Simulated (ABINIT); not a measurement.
# BaF2 (Frankdicksonite): G0W0 with and without spin-orbit coupling, part 2 of 2

Wanted: the effect of spin-orbit coupling on the quasiparticle gap of BaF2 (Frankdicksonite).

ABINIT 10.8.3; PBE and many-body steps on it, plane waves. Known limits of the many-body steps: not at the basis limit; screening head approximate; no spin-orbit coupling in some runs.

So far. Step 4 (Scalar-relativistic): The gap on the mesh goes from 6.81 eV to 9.30 eV, a correction of +2.49 eV. Step 5 (Empty states on the mesh, 4×4×4 mesh, 114 bands): On this mesh the gap is 6.801 eV.

**7. With spin-orbit coupling**

This step: G0W0 on PBE with spin-orbit coupling, plane waves, norm-conserving pseudopotentials.

run.abi

```
acell 3*1.0 Angstrom
rprim 
  0.000000000000 3.100050000000 3.100050000000
  3.100050000000 0.000000000000 3.100050000000
  3.100050000000 3.100050000000 0.000000000000
ntypat 2
znucl 56 9
natom 3
typat 1 2 2
xred 
  0.000000000000 0.000000000000 0.000000000000
  0.250000000000 0.250000000000 0.250000000000
  0.750000000000 0.750000000000 0.750000000000
pp_dirpath "pseudos"
pseudos "Ba.upf, F.upf"
ecut 36
nspinor 2
ngkpt 4 4 4
nshiftk 1
shiftk 0 0 0
kptopt 1
chksymbreak 0
istwfk *1
occopt 1
irdwfk 1
optdriver 4
nband 104
gwcalctyp 0
ecutsigx 36
symsigma 0
nkptgw 2
kptgw 
  -0.2500000000 0.2500000000 0.0000000000
  0.0000000000 0.0000000000 0.0000000000
bdgw 
  21 28
  21 30
ecuteps 3.6
irdscr 1
ppmodel 1
indata_prefix "in"
outdata_prefix "out"
tmpdata_prefix "tmp"
```

On the command line:

```console
OMP_NUM_THREADS=1 mpirun -n 4 abinit run.abi > log
```

Numbers of over 12 decimals in the logs are rounded to 6 here.

Log:

```text
.Version 10.8.3 of ABINIT. v10.8.2 released Aug 2026.

 Symmetries : space group Fm -3 m (#225); Bravais cF (face-center cubic)
[... echo of the input left out ...]
== DATASET  1 ==================================================================
-   mpi_nproc: 4, omp_nthreads: 1 (-1 if OMP is not activated)

--- !DatasetInfo
iteration_state: {dtset: 1, }
dimensions: {natom: 3, nkpt: 8, mband: 104, nsppol: 1, nspinor: 2, nspden: 1, mpw: 4184, }
cutoff_energies: {ecut:  36.0, pawecutdg:  -1.0, }
electrons: {nelect:   2.40000000E+01, charge:   0.00000000E+00, occopt:   1.00000000E+00, tsmear:   1.00000000E-02, }

 SIGMA: Calculation of the GW corrections

 Based on a program developped by R.W. Godby, V. Olevano, G. Onida, and L. Reining.
 Incorporated in ABINIT by V. Olevano, G.-M. Rignanese, and M. Torrent.
.Using double precision arithmetic ; gwpc =  8

[... cell and pseudopotentials left out ...]
--------------------------------------------------------------------------------

 ==== K-mesh for the wavefunctions ====
 Number of points in the irreducible wedge :     8
[... list of points left out ...]
 Together with 48 symmetry operations and time-reversal symmetry
 yields    64 points in the full Brillouin Zone.

 ==== Q-mesh for screening function ====
 Number of points in the irreducible wedge :     8
[... list of points left out ...]
 Together with 48 symmetry operations and time-reversal symmetry
 yields    64 points in the full Brillouin Zone.

 vcoul_init : cutoff-mode = AUXILIARY_FUNCTION
 q-points for optical limit:   1
     1)      0.000010    0.000020    0.000030
 setmesh: FFT mesh size selected  =    45x   45x   45
          total number of points  =        91125

 Number of electrons calculated from density =   24.0000; Expected =   24.0000
[...]
number of omega for Sigma on real axis              0
 max omega for Sigma on real axis  [eV]           0.00
 zcut for avoiding poles [eV]                     0.10

 EPSILON^-1 parameters (SCR file):
 dimension of the eps^-1 matrix on file            137
 dimension of the eps^-1 matrix used               137
 number of plane-waves for wavefunctions          4111
 number of bands                                   104
 number of q-points in IBZ                           8
 number of frequencies                               2
 number of real frequencies                          1
 number of imag frequencies                          1

 matrix elements of self-energy operator (all in [eV])

 Perturbative Calculation

--- !SelfEnergy_ee
iteration_state: {dtset: 1, }
kpoint     : [  -0.250,    0.250,    0.000, ]
spin       : 1
KS_gap     :    8.207
QP_gap     :   11.083
Delta_QP_KS:    2.876
data: !SigmaeeData |
     Band     E0 <VxcDFT>   SigX SigC(E0)      Z dSigC/dE  Sig(E)    E-E0       E
       21   0.418 -21.249 -28.523   5.135   0.797  -0.255 -22.953  -1.704  -1.286
       22   0.418 -21.249 -28.523   5.135   0.797  -0.255 -22.953  -1.704  -1.286
       23   0.757 -22.168 -29.490   5.283   0.795  -0.258 -23.789  -1.621  -0.864
[...]
--- !SelfEnergy_ee
iteration_state: {dtset: 1, }
kpoint     : [   0.000,    0.000,    0.000, ]
spin       : 1
KS_gap     :    6.857
QP_gap     :    9.374
Delta_QP_KS:    2.517
data: !SigmaeeData |
     Band     E0 <VxcDFT>   SigX SigC(E0)      Z dSigC/dE  Sig(E)    E-E0       E
[...]
29   9.986  -9.877  -4.781  -3.000   0.878  -0.139  -8.038   1.839  11.825
       30   9.986  -9.877  -4.783  -2.999   0.878  -0.139  -8.039   1.838  11.824

== END DATASET(S) ==============================================================
================================================================================

 -outvars: echo values of variables after computation  --------
           etotal      0.0000000000E+00
            nband         104
             nkpt           8
          spgroup         225
 [... the other variables as echoed above ...]

 Calculation completed.
```

The job ended after 1.8 min (4 MPI ranks of Arm Neoverse V1, shared host; peak memory 1.5 GiB; 7.2 min of CPU time).

Numbers from this step:

```
G0W0 gap on the points computed              : 9.282 eV
starting gap on the mesh                     : 6.801 eV
k of the valence top                         : -0.25, 0.25, 0
k of the conduction bottom                   : 0, 0, 0
Z at the valence top                         : 0.795
Z at the conduction bottom                   : 0.889
least direct G0W0 gap on the computed points : 9.374 eV
```

Against G0W0 in ABINIT (4×4×4 mesh, 52 bands, screening to 98 eV, Godby-Needs plasmon pole), the gap moves by −0.018 eV.

**8. Side by side**

Times are wall times on 4 MPI ranks of Arm Neoverse V1, shared host, good to a factor of about two. A run's time includes the screening step that it read.

| run | mesh | bands | screening cutoff (eV) | DFT gap (eV) | gap on the mesh (eV) | direct (eV) | ε∞ used | time |
| --- | --- | --- | --- | --- | --- | --- | --- | --- |
| scalar-relativistic | 4×4×4 | 52 | 98 | 6.813 | 9.300 | 9.423 | 2.43 | 17 s |
| with spin-orbit coupling | 4×4×4 | 104 | 98 | 6.801 | 9.282 | 9.374 | 2.44 | 3.4 min |

**9. What came out**

```json
{
 "scalar-relativistic": "9.300 eV",
 "with spin-orbit coupling": "9.282 eV",
 "known limits": "not at the basis limit; screening head approximate; no spin-orbit coupling in some runs"
}
```

What this shows: With spin-orbit coupling: −0.018 eV against scalar-relativistic, −0.012 eV of it in the start. Bands and cutoff are finite, so the gap is not at the basis limit. The miss can reach some tenths of an eV and take either sign; the mesh is an error of its own. In the G0W0 runs levels were corrected at 2 k points alone, so a gap called «on the mesh» is the least over those, and an edge elsewhere would be missed. The long-wavelength limit of the screening leaves out the non-local commutator, which shifts ε∞.

[Paths, hosts, dates, memory and timing lines, banners, echoed tables and standing remarks are left out of the program output.]

[Logs are printed without paths, hosts, clocks, repeated set-up lines and the standing remarks that a program may print on its own settings, such as how far it seeks lower states.]

[Runs of the session that timed out or met a known fault of the program may be left out.]

[Hosts, paths, dates, database ids (printed as entryN), source tags and the programs' standing remarks are cut or masked in the printed files.]

[G0W0 gaps are taken among the corrected bands and points alone; a level outside them can change the order at an edge.]

[Where the unnamed code stands beside ABINIT at settings called matched, ABINIT's density can come from a denser mesh and the files from another edition; pairs whose starting gaps differed by over 0.03 eV were left out, so agreement reads better than it is.]
